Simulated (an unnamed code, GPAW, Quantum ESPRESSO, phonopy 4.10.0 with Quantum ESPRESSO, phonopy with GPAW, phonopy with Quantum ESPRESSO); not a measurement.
# GaP (F-43m): phonons from several programs

Wanted: supercells of GaP (F-43m) of one size, with several sources of forces.

Main program and level: Quantum ESPRESSO 7.5; DFT PBE, scalar-relativistic, plane waves, SSSP efficiency pseudopotentials (first level).

### Step 1. Set-up

The structure is cubic, space group F-43m (No. 216). The conventional cell has a = 5.451 Å, b = 5.451 Å, c = 5.451 Å, α = 90.00°, β = 90.00°, γ = 90.00°. Nearest to Ga lie 4 P at 2.36 Å. Nearest to P lie 4 Ga at 2.36 Å. Farther neighbours are not listed.

### Step 2. A probe with smearing

A cheap run with smearing and empty bands tells whether the crystal has a gap, which sets the smearing width and the k meshes later on.

This step: DFT PBE, scalar-relativistic, plane waves, PAW; PAW set soft_1 (unnamed code).

input.yaml reads:

```yaml
crystal:
  lattice:
    - [0.0, 2.72525, 2.72525]
    - [2.72525, 0.0, 2.72525]
    - [2.72525, 2.72525, 0.0]
  atoms:
    - { symbol: Ga, position: [0.0, 0.0, 0.0] }
    - { symbol: P, position: [0.25, 0.25, 0.25] }
kpoints:
  mp_grid: { grid: [6, 6, 6] }
hamiltonian:
  xc: pbe
  pseudopotentials: { kind: paw, paw: { folder: soft_1 } }
scf:
  occupations: { method: gaussian, width: 0.1 }
output:
  forces: true
  stress: true
  eigenvalues: true
```

Command:

```
> dft run input.yaml --threads 8 --pin off --max-ram 17408MiB --backend cpu --events-out ev --progress --plain --runs-dir out
```

Numbers of over 12 decimals in the logs are rounded to 6 here.

The log of the run:

```text
Engine: dft, x86_64-unknown-linux-gnu
Pseudopotentials: kind: paw
Pseudopotential: Ga, paw, valence charge 13, recommended cutoff 420 eV (normal), soft_1/Ga.paw
Pseudopotential: P, paw, valence charge 5, recommended cutoff 420 eV (normal), soft_1/P.paw
Functional definition: PBE
  parameter kappa = 0.804
  parameter beta = 0.066725
  exchange = pbe_x(kappa = kappa, mu = beta*pi^2/3)
  correlation = pbe_c(beta = beta)
Crystal: 2 atoms, lattice volume = 40.481 Å³
Basis set: ecut = 420 eV, 749 PW (Γ), exchange–correlation on 54×54×54 points (8 copies of the dense FFT grid, shifted against one another)
Bands: 13, of which v1, the nominal top of the filled ones, is band 9 counted from 1 (8 counted from 0)
Symmetry: 24 space group operations
Space group: F-43m (ITA 216), of the structure as read, at distance tolerance 3.4e-5 Å
k-points: 16 of 216 (time reversal used)
[...]
E_aug_tail   = -0.000212  (compensation charges beyond the density's cutoff)
  E_ewald      = -1312.644944
  E_smearing   = -0.000000  (= −TS)
  E_closure    = -0.000000  (closes the sum)
  Σ components = -4539.539193   (vs F -4539.539193, Δ=0.00e0)
--- Forces (eV/Å), atoms counted from 1 ---
  atom   1  Ga    -0.00000000     0.00000000     0.00000000
  atom   2  P     -0.00000000     0.00000000     0.00000000
  max |Σ_I F_I| component: 2.98e-16 eV/Å
--- Stress (GPa, compression-positive) ---
        2.554169       0.000000       0.000000
        0.000000       2.554169       0.000000
       -0.000000       0.000000       2.554169
  P = ⅓ Tr σ = 2.5542 GPa (25.542 kbar)
--- Band table (eV; the first three rows and the last of 16) ---
  k-point 0: bands = [... 5 lower, -5.4139, 7.0788, 7.0788, 7.0788, 8.9069, 10.9607, 10.9607, 10.9607]
  k-point 1: bands = [... 5 lower, -5.0574, 4.6919, 6.7077, 6.7077, 9.4924, 11.5091, 11.5091, 12.1044]
  k-point 2: bands = [... 5 lower, -4.1096, 1.8715, 6.1715, 6.1715, 8.9772, 11.8859, 11.8859, 14.6761]
  k-point 15: bands = [... 5 lower, -2.3773, 0.4726, 3.7027, 3.8151, 10.5542, 10.7246, 14.6266, 14.6495]
[key lines of the parts left out:]
SCF converged after 7 iterations
Free energy (F): -4539.539193 eV
Fermi energy:    7.904013 eV
```

Elapsed: 1.5 s, on 8 threads of AMD EPYC 7B13 (Zen 3), shared host; peak memory 0.37 GiB; 2.5 s of CPU time.

Worked out from the results:

```
pressure          : 2.554 GPa
gap on the k-mesh : 1.651 eV
volume per atom   : 20.24 Å³
```

A gap of 1.7 eV opens on this mesh, so the crystal is taken as an insulator; the start stands at 2.6 GPa.

### Step 3. The level's own cell, Quantum ESPRESSO PBE

A level has its own equilibrium cell, which is sought here; levels that aren't relaxed below take the first one's cell. Plane waves with SSSP efficiency potentials: the basis doesn't move with the atoms and converges with the cutoff.

This step: DFT PBE, scalar-relativistic, plane waves, SSSP efficiency pseudopotentials (Quantum ESPRESSO 7.5).

relax.py reads:

```python
import os
import numpy as np
from ase.io import read, write
from ase.calculators.espresso import Espresso, EspressoProfile
from ase.constraints import FixSymmetry
from ase.optimize import BFGS
from ase.filters import FrechetCellFilter

def calculator(label):
    return Espresso(profile=EspressoProfile(command='mpirun -n 8 pw.x -nk 8', pseudo_dir=os.path.abspath('pseudo')), directory=label,
                    pseudopotentials={'Ga': 'Ga.upf', 'P': 'P.upf'}, kpts=(8, 8, 8),
                    input_data=dict(ecutwfc=81.0, ecutrho=648.0, occupations='smearing', smearing='gaussian', degauss=0.002, conv_thr=1e-10,
                                    mixing_beta=0.7, electron_maxstep=200, tprnfor=True, tstress=True))

atoms = read('POSCAR')
atoms.set_constraint(FixSymmetry(atoms, symprec=1e-3))
atoms.calc = calculator('relax')
opt = BFGS(FrechetCellFilter(atoms), trajectory='relax.traj')
if not opt.run(fmax=0.002, steps=80):
    raise RuntimeError('relaxation not converged')
print('cell', atoms.cell.cellpar().round(4), 'volume per atom', round(atoms.get_volume() / len(atoms), 4))
```

POSCAR reads:

```
Ga P 
 1.0000000000000000
     0.0000000000000000    2.7252500000000000    2.7252500000000000
     2.7252500000000000    0.0000000000000000    2.7252500000000000
     2.7252500000000000    2.7252500000000000    0.0000000000000000
 Ga  P  
   1   1
Direct
  0.0000000000000000  0.0000000000000000 -0.0000000000000000
  0.2500000000000000  0.2500000000000000  0.2500000000000000
```

Command:

```
> python relax.py
```

The log of the run:

```text
[clock times left out]
Step          Energy          fmax
BFGS:    0    -3973.321868        0.319029
BFGS:    1    -3973.325735        0.245736
BFGS:    2    -3973.331546        0.008998
BFGS:    3    -3973.331556        0.000211
cell [ 3.8936  3.8936  3.8936 60.     60.     60.    ] volume per atom 20.8699
```

The steps of the relaxation:

| step | energy less that of the first step (eV) | volume (Å³) |
| --- | --- | --- |
| 1 | 0.0000 | 40.48 |
| 2 | -0.0039 | 40.76 |
| 3 | -0.0097 | 41.70 |
| 4 | -0.0097 | 41.74 |

| conventional cell, symmetrised | before | after | change |
| --- | --- | --- | --- |
| a (Å) | 5.451 | 5.506 | +1.0 % |
| b (Å) | 5.451 | 5.506 | +1.0 % |
| c (Å) | 5.451 | 5.506 | +1.0 % |
| volume (Å³/atom) | 20.24 | 20.87 | +3.1 % |

Final coordinates:

```
Ga P
1.0
     0.00000    2.75322    2.75322
     2.75322    0.00000    2.75322
     2.75322    2.75322    0.00000
Ga P
1 1
Direct
  0.00000 0.00000 0.00000
  0.25000 0.25000 0.25000
```

Numbers from this step:

| Quantity | Value |
| --- | --- |
| volume per atom | 20.87 Å³ |

The cutoff is raised for this step, since the stress converges more slowly than the forces and a low one would shrink the cell.

### Step 4. Forces on displaced supercells, Quantum ESPRESSO PBE (own cell)

Moving one atom of a 2×2×2 supercell by 0.03 Å and reading all forces gives a row of force constants; symmetry keeps the number of cells small.

forces.py reads:

```python
import os
import numpy as np
from ase.io import read, write
from ase.calculators.espresso import Espresso, EspressoProfile
from glob import glob

def calculator(label):
    return Espresso(profile=EspressoProfile(command='mpirun -n 8 pw.x -nk 8', pseudo_dir=os.path.abspath('pseudo')), directory=label,
                    pseudopotentials={'Ga': 'Ga.upf', 'P': 'P.upf'}, kpts=(4, 4, 4),
                    input_data=dict(ecutwfc=60.0, ecutrho=480.0, occupations='smearing', smearing='gaussian', degauss=0.002, conv_thr=1e-10,
                                    mixing_beta=0.7, electron_maxstep=200, tprnfor=True, tstress=False))

forces = []
for name in sorted(glob('POSCAR-*')):
    atoms = read(name, format='vasp')
    atoms.calc = calculator(name.replace('POSCAR', 'disp'))
    forces.append(atoms.get_forces())
    print(name, 'energy', round(atoms.get_potential_energy(), 6), 'eV  largest force', round(float(abs(forces[-1]).max()), 5), 'eV/A', flush=True)
np.save('forces.npy', np.array(forces))
```

POSCAR reads:

```
Ga P 
 1.0000000000000000
     0.0000000000000000    2.7532157999999982    2.7532157999999995
     2.7532157999999995    0.0000000000000000    2.7532158000000000
     2.7532157999999995    2.7532157999999987    0.0000000000000000
 Ga  P  
   1   1
Direct
  0.0000000000000000  0.0000000000000000  0.0000000000000000
  0.2500000000000001  0.2499999999999999  0.2500000000000001
```

displace.py reads:

```python
import phonopy
from phonopy.interface.calculator import read_crystal_structure, write_supercells_with_displacements

cell, info = read_crystal_structure('POSCAR', interface_mode='vasp')
ph = phonopy.Phonopy(cell, supercell_matrix=[2, 2, 2], primitive_matrix='P')
ph.generate_displacements(distance=0.03)
write_supercells_with_displacements('vasp', ph.supercell, ph.supercells_with_displacements)
ph.save('phonopy_disp.yaml')
print(len(ph.supercells_with_displacements), 'displaced supercells of', len(ph.supercell), 'atoms')
```

Command:

```
> python displace.py
> python forces.py
```

The log of the run:

```text
POSCAR-001 energy -31786.51657 eV  largest force 0.21557 eV/A
POSCAR-002 energy -31786.516028 eV  largest force 0.24106 eV/A
```

The largest force components lie between 0.22 and 0.24 eV/Å. The forces are taken at 60 Ry, well under the cutoff of the relaxation, so they carry a larger basis error.

### Step 5. Force constants by phonopy, Quantum ESPRESSO PBE (own cell)

Forces over shifts give the constants, symmetry fills in the rest, and the drift of the forces is removed so that the acoustic modes vanish at Γ. Only wavevectors that fit the supercell are exact.

phonons.py reads:

```python
import numpy as np
import phonopy

ph = phonopy.load('phonopy_disp.yaml', produce_fc=False, is_nac=False)
f = np.load('forces.npy')
ph.forces = f - f.mean(axis=1, keepdims=True)
ph.produce_force_constants()
ph.symmetrize_force_constants()
ph.run_mesh([2, 2, 2], is_gamma_center=True)
for q, w, x in zip(ph.mesh.qpoints, ph.mesh.weights, ph.mesh.frequencies):
    print('q', np.round(q, 4), 'weight', w, 'THz', np.round(x, 3))
ph.run_mesh([15, 15, 15], is_gamma_center=True)
ph.run_thermal_properties(temperatures=[100, 300], cutoff_frequency=0.05)
for t, F, S, C in zip(*ph.thermal_properties.thermal_properties):
    print(f'T {t:.0f} K  F {F:.3f} kJ/mol  S {S:.3f} J/K/mol  Cv {C:.3f} J/K/mol')
```

Command:

```
> python phonons.py
```

The log of the run:

```text
q [0. 0. 0.] weight 1 THz [-0.    -0.    -0.    10.352 10.352 10.352]
q [-0.5  0.   0. ] weight 4 THz [ 2.388  2.388  6.725 10.261 10.261 10.56 ]
q [-0.5 -0.5  0. ] weight 3 THz [ 3.03   3.03   7.235 10.244 10.244 10.467]
T 100 K  F 7.935 kJ/mol  S 16.264 J/K/mol  Cv 22.807 J/K/mol
T 300 K  F 0.570 kJ/mol  S 54.388 J/K/mol  Cv 43.955 J/K/mol
```

Worked out from the results:

```
share of modes beyond 3i cm⁻¹ on the dense interpolated mesh       : 0
mean frequency                                                     : 238.1 cm⁻¹
Debye temperature (second moment)                                  : 490 K
logarithmic mean frequency                                         : 202.8 cm⁻¹
lowest frequency on the path                                       : 0 cm⁻¹
highest optical zone-centre mode (no LO-TO term)                   : 345.3 cm⁻¹
lowest optical zone-centre mode                                    : 345.3 cm⁻¹
lowest mode on the q mesh (acoustic ones at the zone centre apart) : 79.67 cm⁻¹
zero-point energy per atom                                         : 44.28 meV
heat capacity at 300 K                                             : 21.98 J/(mol atoms K)
vibrational entropy at 300 K                                       : 27.21 J/(mol atoms K)
```

No LO-TO term; unit eigenvectors of the mass-weighted matrix. Modes at Γ, with each element's share of the kinetic energy:

| mode | frequency (cm⁻¹) | symmetry | Ga % | P % |
| --- | --- | --- | --- | --- |
| 1 | 0.0 | T2 | 69 | 31 |
| 2 | 0.0 | T2 | 69 | 31 |
| 3 | 0.0 | T2 | 69 | 31 |
| 4 | 345.3 | T2 | 31 | 69 |
| 5 | 345.3 | T2 | 31 | 69 |
| 6 | 345.3 | T2 | 31 | 69 |

Displacements in mode 5 (345.3 cm⁻¹), the largest set to 1:
```
Ga1  0.00 -0.44 -0.02
P2   0.00  1.00  0.04
```

Frequencies (cm⁻¹) at each irreducible wavevector; negative means imaginary. Frequencies by wavevector:

| q (fractions) | star | mode 1 | mode 2 | mode 3 | mode 4 | mode 5 | mode 6 |
| --- | --- | --- | --- | --- | --- | --- | --- |
| 0 0 0 | 1 | 0 | 0 | 0 | 345.3 | 345.3 | 345.3 |
| -0.5 0 0 | 4 | 79.67 | 79.67 | 224.3 | 342.3 | 342.3 | 352.2 |
| -0.5 -0.5 0 | 3 | 101.1 | 101.1 | 241.3 | 341.7 | 341.7 | 349.1 |

Phonopy, no LO-TO term. The phonon branches at the labelled points (cm⁻¹):

| point | branch 1 | branch 2 | branch 3 | branch 4 | branch 5 | branch 6 |
| --- | --- | --- | --- | --- | --- | --- |
| Γ | 0 | 0 | 0 | 345 | 345 | 345 |
| halfway | 74 | 74 | 164 | 344 | 344 | 351 |
| X | 101 | 101 | 241 | 342 | 342 | 349 |
| halfway | 100 | 118 | 235 | 338 | 342 | 352 |
| U | 96 | 149 | 219 | 334 | 341 | 357 |
| jump to K | 96 | 149 | 219 | 334 | 341 | 357 |
| halfway | 62 | 101 | 165 | 343 | 345 | 352 |
| Γ | 0 | 0 | 0 | 345 | 345 | 345 |
| halfway | 56 | 56 | 152 | 344 | 344 | 352 |
| L | 80 | 80 | 224 | 342 | 342 | 352 |
| halfway | 92 | 135 | 213 | 336 | 342 | 356 |
| W | 118 | 150 | 212 | 331 | 345 | 356 |
| halfway | 109 | 124 | 229 | 335 | 343 | 354 |
| X | 101 | 101 | 241 | 342 | 342 | 349 |

The phonon branches as a text plot (rows in cm⁻¹):

```
    350 |********************************************************
    336 |        ****************              ******************
    321 |
    306 |
    291 |
    276 |
    261 |
    246 |           ***                                         *
    231 |          *   **                        **          ***
    216 |         *      ***                    *  **********
    201 |        *          **                 *
    186 |       *             **              *
    171 |                       *            *
    157 |      *          ****              *          *****
    142 |     *          *    *  *                    *     *
    127 |               *         *        *         *       *
    112 |    *        **       *          *             ********
     97 |         **********    *  *               ** **       **
     82 |   *   **          ***  *       *      ******
     67 |     **               ** * *        ***
     52 |  * *                   * *    *  **
     37 |   *                     *****  **
     22 | **                        *** *
      7 |**                          ***
         Γ           X  U|K            Γ         L        W     X
```

The phonon density of states has structure finer than the step of the table below, so its rows give means over 10 cm⁻¹, whole bins alone (the curve runs from -10 to 379 cm⁻¹). Peaks (cm⁻¹: height): Ga 92.6: 0.0279, 212.4: 0.0347, 341.9: 0.0467; P 341.9: 0.160, 354.1: 0.0937.

Phonopy on the run's constants, 17x17x17 mesh, Gaussian sigma 2.8 cm-1. Table of phonon density of states by wavenumber; means over each step; values in 1/cm⁻¹/cell:

| wavenumber (cm⁻¹) | Ga | P |
| --- | --- | --- |
| 0 | 3.8e-5 | 1.9e-5 |
| 10 | 1.5e-4 | 6.6e-5 |
| 20 | 4.9e-4 | 2.2e-4 |
| 30 | 0.00139 | 5.9e-4 |
| 40 | 0.00254 | 0.00106 |
| 50 | 0.00384 | 0.00154 |
| 60 | 0.00696 | 0.00268 |
| 70 | 0.0115 | 0.00418 |
| 80 | 0.0213 | 0.00717 |
| 90 | 0.0267 | 0.00819 |
| 100 | 0.0246 | 0.00676 |
| 110 | 0.0152 | 0.00401 |
| 120 | 0.0111 | 0.00303 |
| 130 | 0.0110 | 0.00289 |
| 140 | 0.0113 | 0.00288 |
| 150 | 0.0116 | 0.00287 |
| 160 | 0.00483 | 0.00116 |
| 170 | 0.00316 | 7.0e-4 |
| 180 | 0.00442 | 8.4e-4 |
| 190 | 0.00680 | 0.00102 |
| 200 | 0.0129 | 0.00122 |
| 210 | 0.0294 | 0.00132 |
| 220 | 0.0169 | 6.0e-4 |
| 230 | 0.00515 | 1.5e-4 |
| 240 | 0.00146 | 2.2e-5 |
| 250 | 2.3e-5 | 0 |
| 260 | 0 | 0 |
| 270 | 0 | 0 |
| 280 | 0 | 0 |
| 290 | 0 | 0 |
| 300 | 0 | 0 |
| 310 | 0 | 0 |
| 320 | 2.0e-6 | 8.4e-5 |
| 330 | 0.00120 | 0.0200 |
| 340 | 0.0285 | 0.112 |
| 350 | 0.0196 | 0.0812 |
| 360 | 0.00579 | 0.0318 |
| 370 | 1.8e-5 | 8.5e-5 |

Harmonic thermodynamic functions per atom, summed by phonopy over a mesh off the zone centre; melting is ignored. Thermodynamic functions:

| T (K) | F_vib (meV/atom) | S (J/mol-atom/K) | C_V (J/mol-atom/K) |
| --- | --- | --- | --- |
| 0 | 44.28 | 0 | 0 |
| 50 | 43.87 | 2.605 | 5.128 |
| 100 | 41.11 | 8.144 | 11.41 |
| 200 | 26.96 | 18.83 | 19.11 |
| 300 | 2.91 | 27.21 | 21.98 |
| 400 | -28.79 | 33.72 | 23.19 |
| 500 | -66.55 | 38.97 | 23.8 |
| 600 | -109.3 | 43.34 | 24.14 |
| 700 | -156.2 | 47.08 | 24.34 |
| 800 | -206.7 | 50.34 | 24.48 |
| 900 | -260.4 | 53.23 | 24.58 |
| 1000 | -316.9 | 55.82 | 24.65 |

The lowest mode on the 2×2×2 mesh, acoustic ones at Γ apart, lies at 80 cm⁻¹.

### Step 6. The level's own cell, GPAW PBE

A level has its own equilibrium cell, which is sought here; levels that aren't relaxed below take the first one's cell. Plane waves don't move with the atoms and converge with the cutoff; the PAW setups add fixed atomic parts.

This step: DFT PBE, scalar-relativistic, plane waves, GPAW PAW setups (GPAW 26.7.0).

relax.py reads:

```python
import os
import numpy as np
from ase.io import read, write
from gpaw import GPAW, PW, FermiDirac
from ase.constraints import FixSymmetry
from ase.optimize import BFGS
from ase.filters import FrechetCellFilter

def calculator(label):
    return GPAW(mode=PW(650), xc='PBE', kpts={'size': (8, 8, 8), 'gamma': True}, occupations=FermiDirac(0.01),
                convergence={'forces': 1e-4, 'density': 1e-7}, maxiter=200, txt=label + '.txt')

atoms = read('POSCAR')
atoms.set_constraint(FixSymmetry(atoms, symprec=1e-3))
atoms.calc = calculator('relax')
opt = BFGS(FrechetCellFilter(atoms), trajectory='relax.traj')
if not opt.run(fmax=0.002, steps=80):
    raise RuntimeError('relaxation not converged')
print('cell', atoms.cell.cellpar().round(4), 'volume per atom', round(atoms.get_volume() / len(atoms), 4))
```

POSCAR is that of step 4.

Command:

```
> mpirun -n 8 gpaw python relax.py
```

The log of the run:

```text
[clock times left out]
Step          Energy          fmax
BFGS:    0       -9.062461        0.220413
BFGS:    1       -9.064319        0.168318
BFGS:    2       -9.067003        0.004386
BFGS:    3       -9.067010        0.000090
cell [ 3.9202  3.9202  3.9202 60.     60.     60.    ] volume per atom 21.2999
cell [ 3.9202  3.9202  3.9202 60.     60.     60.    ] volume per atom 21.2999
cell [ 3.9202  3.9202  3.9202 60.     60.     60.    ] volume per atom 21.2999
cell [ 3.9202  3.9202  3.9202 60.     60.     60.    ] volume per atom 21.2999
cell [ 3.9202  3.9202  3.9202 60.     60.     60.    ] volume per atom 21.2999
cell [ 3.9202  3.9202  3.9202 60.     60.     60.    ] volume per atom 21.2999
cell [ 3.9202  3.9202  3.9202 60.     60.     60.    ] volume per atom 21.2999
cell [ 3.9202  3.9202  3.9202 60.     60.     60.    ] volume per atom 21.2999
```

Step by step:

| step | energy less that of the first step (eV) | volume (Å³) |
| --- | --- | --- |
| 1 | 0.0000 | 41.74 |
| 2 | -0.0019 | 41.94 |
| 3 | -0.0045 | 42.58 |
| 4 | -0.0045 | 42.60 |

| conventional cell, symmetrised | before | after | change |
| --- | --- | --- | --- |
| a (Å) | 5.506 | 5.544 | +0.7 % |
| b (Å) | 5.506 | 5.544 | +0.7 % |
| c (Å) | 5.506 | 5.544 | +0.7 % |
| volume (Å³/atom) | 20.87 | 21.30 | +2.1 % |

Final coordinates:

```
CELL_PARAMETERS angstrom
0.00000 2.77199 2.77199
2.77199 0.00000 2.77199
2.77199 2.77199 0.00000
ATOMIC_POSITIONS crystal
Ga 0.00000 0.00000 0.00000
P 0.25000 0.25000 0.25000
```

Numbers from this step:

```
volume per atom : 21.30 Å³
```

Its volume is 2.1 % above that of the first level. The cutoff is raised for this step, since the stress converges more slowly than the forces and a low one would shrink the cell.

### Step 7. Displaced cells, GPAW PBE (own cell)

forces.py reads:

```python
import os
import numpy as np
from ase.io import read, write
from gpaw import GPAW, PW, FermiDirac
from glob import glob
from ase.parallel import parprint, world

def calculator(label):
    return GPAW(mode=PW(600), xc='PBE', kpts={'size': (4, 4, 4), 'gamma': True}, occupations=FermiDirac(0.01),
                convergence={'forces': 1e-4, 'density': 1e-7}, maxiter=200, txt=label + '.txt')

forces = []
for name in sorted(glob('POSCAR-*')):
    atoms = read(name, format='vasp')
    atoms.calc = calculator(name.replace('POSCAR', 'disp'))
    forces.append(atoms.get_forces())
    parprint(name, 'energy', round(atoms.get_potential_energy(), 6), 'eV  largest force', round(float(abs(forces[-1]).max()), 5), 'eV/A', flush=True)
if world.rank == 0:
    np.save('forces.npy', np.array(forces))
```

POSCAR reads:

```
Ga P 
 1.0000000000000000
     0.0000000000000000    2.7719937999999988    2.7719937999999984
     2.7719937999999993    0.0000000000000000    2.7719937999999980
     2.7719937999999993    2.7719937999999993    0.0000000000000000
 Ga  P  
   1   1
Direct
  0.0000000000000000  0.0000000000000000 -0.0000000000000000
  0.2500000000000000  0.2500000000000000  0.2499999999999999
```

displace.py is that of step 4.

Command:

```
> python displace.py
> mpirun -n 8 gpaw python forces.py
```

The log of the run:

```text
POSCAR-001 energy -72.52707 eV  largest force 0.22441 eV/A
POSCAR-002 energy -72.526578 eV  largest force 0.24761 eV/A
```

Numbers from this step:

```
net force left over, by displaced cell : 0, 0 eV/Å
```

The largest force components lie between 0.22 and 0.25 eV/Å.

[end of part 1 of 2]

[Host names and launcher messages were left out of these logs when they were recorded.]

[Logs are printed without paths, hosts, clocks, repeated set-up lines and the standing remarks that a program may print on its own settings, such as how far it seeks lower states.]

[Hosts, paths, dates, database ids (printed as entryN), source tags and the programs' standing remarks are cut or masked in the printed files.]
